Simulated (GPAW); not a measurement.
## Tl2S (Carlinite): optical spectrum from first principles

Aim: the dielectric function of Tl2S (Carlinite), and the optical constants that follow from it. The cell comes from an older database entry, whose edges can differ from later determinations, mostly by under a per cent.

Calculated with GPAW 26.7.0; DFT, PBE, plane-wave PAW (GPAW data sets), scalar-relativistic, RPA, optical limit.

This is a report of a sequence of runs, with most program output left out.

## Step 1: The starting structure

It takes space group P-3m1 (No. 164, trigonal). The conventional cell has a = 4.050 Å, b = 4.050 Å, c = 6.063 Å, α = 90.00°, β = 90.00°, γ = 120.00°. Nearest to Tl lie 3 S at 2.87 Å. Nearest to S lie 6 Tl at 2.87 Å. Farther neighbours and most contacts between anions are not listed.

## Step 2: Ground state

First the ground state: is it a metal or has it a gap?

This step: DFT, PBE, plane-wave PAW (GPAW data sets), scalar-relativistic, ground state (GPAW 26.7.0).

gs.py

```python
from ase import Atoms
from ase.dft.bandgap import bandgap
from gpaw import GPAW, PW, FermiDirac

atoms = Atoms(['Tl', 'Tl', 'S'],
              cell=[[4.049999999984, 0.000000000000, 0.000000000000],
                    [-2.024999999992, 3.507402885314, 0.000000000000],
                    [0.000000000000, 0.000000000000, 6.063333333300]],
              scaled_positions=[[0.666666666667, 0.333333333333, 0.274200000000],
                                [0.333333333333, 0.666666666667, 0.725800000000],
                                [0.000000000000, 0.000000000000, 0.000000000000]],
              pbc=[True, True, True])
atoms.calc = GPAW(mode=PW(400), xc='PBE', kpts={'size': (6, 6, 4), 'gamma': True},
                  occupations=FermiDirac(0.05), maxiter=150, txt='gs.txt')
print('energy (eV)', atoms.get_potential_energy())
print('Fermi level (eV)', atoms.calc.get_fermi_level())
print('valence electrons', atoms.calc.get_number_of_electrons())
print('gap (eV)', bandgap(atoms.calc, output=None)[0])
print('direct gap (eV)', bandgap(atoms.calc, direct=True, output=None)[0])
atoms.calc.write('gs.gpw')
```

Started as:

```
$ OMP_NUM_THREADS=1 python gs.py
```

It took 7.5 s on 1 thread of Intel Xeon 6975P-C (Granite Rapids), shared host; peak memory 0.15 GiB.

This step gave:

| Quantity | Value |
| --- | --- |
| energy | -9.777 eV |
| Fermi energy | 5.646 eV |
| electrons | 32 |

There are states at the Fermi level within the smearing, so the occupations stay smeared and the carriers get a Drude term.

## Step 3: Bands for the response

At the fixed density, many empty bands are solved on the mesh of the response, since the spectrum sums over them.

This step: DFT, PBE, plane-wave PAW (GPAW data sets), scalar-relativistic, bands at fixed density (GPAW 26.7.0).

nscf.py

```python
from ase.dft.bandgap import bandgap
from gpaw import GPAW, FermiDirac

calc = GPAW('gs.gpw').fixed_density(kpts={'size': (12, 12, 7), 'gamma': True}, nbands=63, convergence={'bands': 57},
                                    occupations=FermiDirac(0.05), txt='nscf.txt')
print('gap (eV)', bandgap(calc, output=None)[0])
print('direct gap (eV)', bandgap(calc, direct=True, output=None)[0])
print('top band over the Fermi level (eV)', min(calc.get_eigenvalues(kpt=k)[56] for k in range(len(calc.get_ibz_k_points()))) - calc.get_fermi_level())
calc.write('full.gpw', mode='all')
```

Started as:

```
$ OMP_NUM_THREADS=1 python nscf.py
```

Run time: 2 min. Hardware: 1 thread; peak memory 0.36 GiB.

## Step 4: Dielectric function, RPA

Transitions between filled and empty bands, summed over the zone, give the optical response, so mesh, band count and broadening shape it.

The induced potential is part of this response.

This step: DFT, PBE, plane-wave PAW (GPAW data sets), scalar-relativistic, RPA, optical limit (GPAW 26.7.0).

df.py

```python
from gpaw.response.df import DielectricFunction

df = DielectricFunction('full.gpw', frequencies={'type': 'nonlinear', 'domega0': 0.03, 'omega2': 8},
                        ecut=80,
                        eta=0.1,
                        nbands=57,
                        rate=0.03,
                        txt='df.txt')
for direction in ['x', 'z']:
    df.get_dielectric_function(xc='RPA', direction=direction, filename=f'df_{direction}.csv')
```

Started as:

```
$ OMP_NUM_THREADS=1 python df.py
```

Wall time 27 s (1 thread); peak memory 0.62 GiB.

Numbers from this step:

| Property | Result |
| --- | --- |
| centre of weight of the strongest loss peak in the window | 17.45 eV |

Some rows of df_x.csv (energy; Re and Im without local fields; Re and Im with them):

```text
0.000000, 4075.052889, 0.000000, 4073.522105, 0.000000
0.555532, 1.387172, 1.533795, -0.222279, 1.501321
1.143969, 12.424115, 3.633628, 10.567604, 3.249930
1.768324, 13.966010, 6.288789, 11.936269, 5.597719
2.431988, 15.206626, 7.786187, 12.573926, 6.510154
3.138794, 7.218561, 17.356998, 6.579260, 14.261451
3.893091, -2.392697, 14.192654, -1.142572, 12.605255
4.699832, -4.999239, 6.898192, -4.416516, 6.885641
5.564682, -0.768924, 4.301516, -1.024754, 3.545686
6.494155, -0.903655, 3.586810, -0.950267, 2.984322
7.495775, -1.806923, 3.481678, -1.162843, 2.906598
8.578281, -1.448710, 2.033094, -1.114983, 1.857487
9.751884, -0.714119, 1.313476, -0.480968, 1.031156
11.028587, -0.107714, 1.046469, 0.071356, 0.724439
12.422601, 0.171153, 1.293410, 0.482545, 0.817793
13.950874, -0.044774, 0.831235, 0.361870, 0.888892
15.633783, 0.242976, 0.721399, 0.479980, 0.696194
17.496047, -0.017462, 0.683494, 0.332999, 0.884787
19.567954, 0.387038, 0.237975, 0.477842, 0.296233
21.887015, 0.603649, 0.279655, 0.660702, 0.299725
24.500258, 0.650165, 0.266805, 0.706941, 0.283353
```

The Im ε has structure finer than the step of the table below, so its rows give means over 1 eV, whole bins alone (the curve runs from 0.305 to 25.0 eV). Peaks (eV: height): E ∥ x 3.3: 15.6; E ∥ z 1.1: 9.56, 2.1: 18.6, 3.0: 20.2.

Sum at mesh points, not converged in k. The Im ε by photon energy; means over each step:

```tsv
photon energy (eV)	E ∥ x	E ∥ z
1	2.26	5.80
2	6.27	14.3
3	13.4	16.6
4	11.8	7.82
5	5.16	3.59
6	3.57	2.92
7	3.12	2.77
8	2.42	2.00
9	1.43	1.37
10	0.909	0.786
11	0.760	0.708
12	0.801	0.737
13	0.945	0.895
14	0.878	0.784
15	0.684	0.788
16	0.717	0.707
17	0.752	0.765
18	0.596	0.661
19	0.314	0.434
20	0.295	0.368
21	0.290	0.348
22	0.299	0.344
23	0.314	0.358
24	0.286	0.345
```

Values under 1 per cm are given as 1; sum at mesh points, not converged in k. Absorption coefficient against photon energy:

```tsv
photon energy (eV)	E ∥ x (1/cm)	E ∥ z (1/cm)
0.492	97231	1.7e5
1.010	27321	65043
1.486	1.1e5	2.5e5
1.985	2.2e5	4.3e5
2.508	2.7e5	4.7e5
3.018	6.6e5	9.1e5
3.510	8.8e5	1.1e6
3.980	1.0e6	1.0e6
4.516	1.2e6	1.0e6
4.981	1.1e6	9.4e5
5.515	8.7e5	8.3e5
6.021	9.3e5	9.6e5
6.494	9.4e5	8.4e5
6.985	9.4e5	8.2e5
7.496	1.1e6	1.1e6
8.026	1.2e6	1.1e6
8.516	1.1e6	1.0e6
9.023	1.0e6	9.9e5
9.483	9.7e5	9.6e5
10.026	8.9e5	7.6e5
10.519	6.9e5	6.1e5
11.029	6.4e5	6.2e5
11.479	6.0e5	5.3e5
12.023	6.7e5	5.8e5
12.504	6.4e5	5.7e5
13.000	7.5e5	7.2e5
13.512	8.3e5	7.1e5
14.040	8.1e5	6.4e5
14.493	7.7e5	6.7e5
14.960	6.8e5	7.3e5
15.536	6.6e5	6.9e5
16.031	7.5e5	6.9e5
16.541	7.4e5	7.3e5
16.959	7.7e5	7.9e5
17.496	9.8e5	8.5e5
18.049	7.9e5	7.9e5
18.504	6.2e5	7.6e5
18.969	4.3e5	5.5e5
19.447	4.2e5	5.5e5
20.061	4.0e5	5.0e5
20.438	3.9e5	4.6e5
20.953	3.8e5	4.5e5
21.482	3.8e5	4.6e5
22.024	4.0e5	4.5e5
22.440	4.1e5	4.8e5
23.009	4.4e5	4.9e5
23.446	4.2e5	5.3e5
24.042	3.8e5	4.7e5
24.500	4.1e5	4.8e5
```

The loss function −Im 1/ε at q → 0 has structure finer than the step of the table below, so its rows give means over 0.5 eV, whole bins alone (the curve runs from 0.305 to 25.0 eV). Peaks (eV: height): E ∥ x 0.56: 0.652, 11.03: 1.37, 14.59: 1.23, 18.50: 1.83; E ∥ z 0.62: 0.401, 6.76: 0.464, 10.38: 1.47, 11.10: 1.53, 18.74: 1.52.

Sum at mesh points, not converged in k. Table of loss function −Im 1/ε at q → 0 by energy loss; means over each step:

```tsv
energy loss (eV)	E ∥ x	E ∥ z
1.0	0.0208	0.0274
1.5	0.0298	0.0339
2.0	0.0419	0.0471
2.5	0.0377	0.0598
3.0	0.0503	0.0523
3.5	0.0671	0.0636
4.0	0.0843	0.0995
4.5	0.0944	0.126
5.0	0.146	0.191
5.5	0.236	0.277
6.0	0.253	0.270
6.5	0.288	0.390
7.0	0.309	0.350
7.5	0.297	0.309
8.0	0.323	0.403
8.5	0.385	0.475
9.0	0.492	0.563
9.5	0.674	0.702
10.0	0.891	1.12
10.5	1.25	1.35
11.0	1.32	1.40
11.5	1.17	1.18
12.0	1.06	1.03
12.5	0.919	0.862
13.0	0.864	0.840
13.5	0.924	0.970
14.0	1.00	0.939
14.5	1.16	0.918
15.0	1.12	0.887
15.5	1.01	0.998
16.0	0.966	0.924
16.5	0.998	0.874
17.0	0.985	0.924
17.5	1.05	1.03
18.0	1.64	1.18
18.5	1.78	1.36
19.0	1.30	1.29
19.5	0.962	1.06
20.0	0.806	0.908
20.5	0.727	0.823
21.0	0.646	0.727
21.5	0.596	0.701
22.0	0.570	0.648
22.5	0.564	0.627
23.0	0.584	0.616
23.5	0.559	0.649
24.0	0.525	0.658
24.5	0.480	0.582
```

Sum at mesh points, not converged in k. Table of Im ε, E ∥ x by photon energy; read off at these points:

```tsv
photon energy (eV)	without local fields	with local fields
1.0	1.80	1.61
2.0	8.79	7.81
3.0	18.6	15.3
3.3	18.7	15.5
4.0	13.0	11.7
5.0	4.51	4.32
6.0	4.43	3.64
7.0	4.36	3.14
8.0	2.49	2.37
9.0	1.53	1.30
10.0	1.13	0.932
11.0	1.05	0.733
12.0	1.14	0.846
13.0	1.15	0.966
14.0	0.830	0.903
15.0	0.662	0.680
16.0	0.761	0.754
17.0	0.687	0.709
18.0	0.369	0.540
19.0	0.242	0.292
20.0	0.242	0.293
21.0	0.248	0.288
22.0	0.283	0.302
23.0	0.289	0.318
24.0	0.252	0.267
```

The reflectivity at normal incidence has structure finer than the step of the table below, so its rows give means over 1 eV, whole bins alone (the curve runs from 0.305 to 25.0 eV). Peaks (eV: height): E ∥ x 4.8: 54.3, 9.0: 41.2, 17.8: 14.1; E ∥ z 2.1: 47.7, 3.5: 58.7, 6.2: 39.9, 7.4: 39.7.

Sum at mesh points, not converged in k. Table of reflectivity at normal incidence by photon energy; means over each step:

```tsv
photon energy (eV)	E ∥ x (%)	E ∥ z (%)
1	25.4	36.4
2	33.2	42.9
3	42.4	49.9
4	47.6	55.0
5	49.1	47.2
6	34.6	35.6
7	31.3	28.7
8	36.7	35.2
9	37.3	33.6
10	29.8	28.0
11	15.5	13.7
12	9.09	7.36
13	8.60	7.63
14	10.4	7.23
15	7.97	6.91
16	6.59	5.87
17	7.09	6.59
18	12.2	8.21
19	6.55	6.57
20	3.28	3.82
21	2.31	2.67
22	1.79	2.17
23	1.76	1.98
24	1.58	2.16
```

Optical constants at common wavelengths, from n + ik = √ε:

```tsv
wavelength (nm)	n x	k x	R (%) x	1/α x	n z	k z	R (%) z	1/α z
1550	2.58	0.179	19.6	689 nm	2.84	0.368	23.6	336 nm
1064	3.28	0.508	29.3	167 nm	3.81	1.209	38.1	70 nm
800	3.40	0.778	31.9	82 nm	4.07	1.855	44.1	34 nm
633	3.52	1.072	34.8	47 nm	4.03	1.982	44.9	25 nm
308	2.22	2.587	48.0	9.5 nm	1.38	2.504	53.8	9.8 nm
248	1.04	2.082	51.0	9.5 nm	0.84	1.838	50.3	11 nm
193	1.04	1.496	35.0	10 nm	0.85	1.313	33.9	12 nm
```

A polished face would reflect 38 % of daylight and look faintly violet (CIE x = 0.311, y = 0.314 under D65).

## Step 5: What came out

| Item | Value |
| --- | --- |
| centre of weight of the strongest loss peak in the window, first axis | 17.4 eV |

What this shows: At this level (PBE, RPA) Tl2S is a metal. The mesh is too coarse to trust the carriers' weight, the reflectivity or the colour to better than tens of per cent. A polished face would reflect 38 % of daylight and look faintly violet (CIE x = 0.311, y = 0.314 under D65). The carriers' damping of 0.03 eV is typed, not computed; it shapes the response at the lowest energies. Spin-orbit coupling is left out although heavy atoms are present. GPAW's carrier term has the form −ωp²/(ω + i·rate)², which damps like twice the rate and fails at low energy, so the curves leave the lowest energies out. The sum runs over mesh points 0.15 Å⁻¹ apart with no interpolation, so peaks are partly noise of the mesh, and the Drude plasma energy, a sum over the Fermi surface, isn't converged.

[Machine, clock and banner lines and Python warnings are left out of the logs.]

[Logs are printed without paths, hosts, clocks, repeated set-up lines and the standing remarks that a program may print on its own settings, such as how far it seeks lower states.]

[Hosts, paths, dates, database ids (printed as entryN), source tags and the programs' standing remarks are cut or masked in the printed files.]
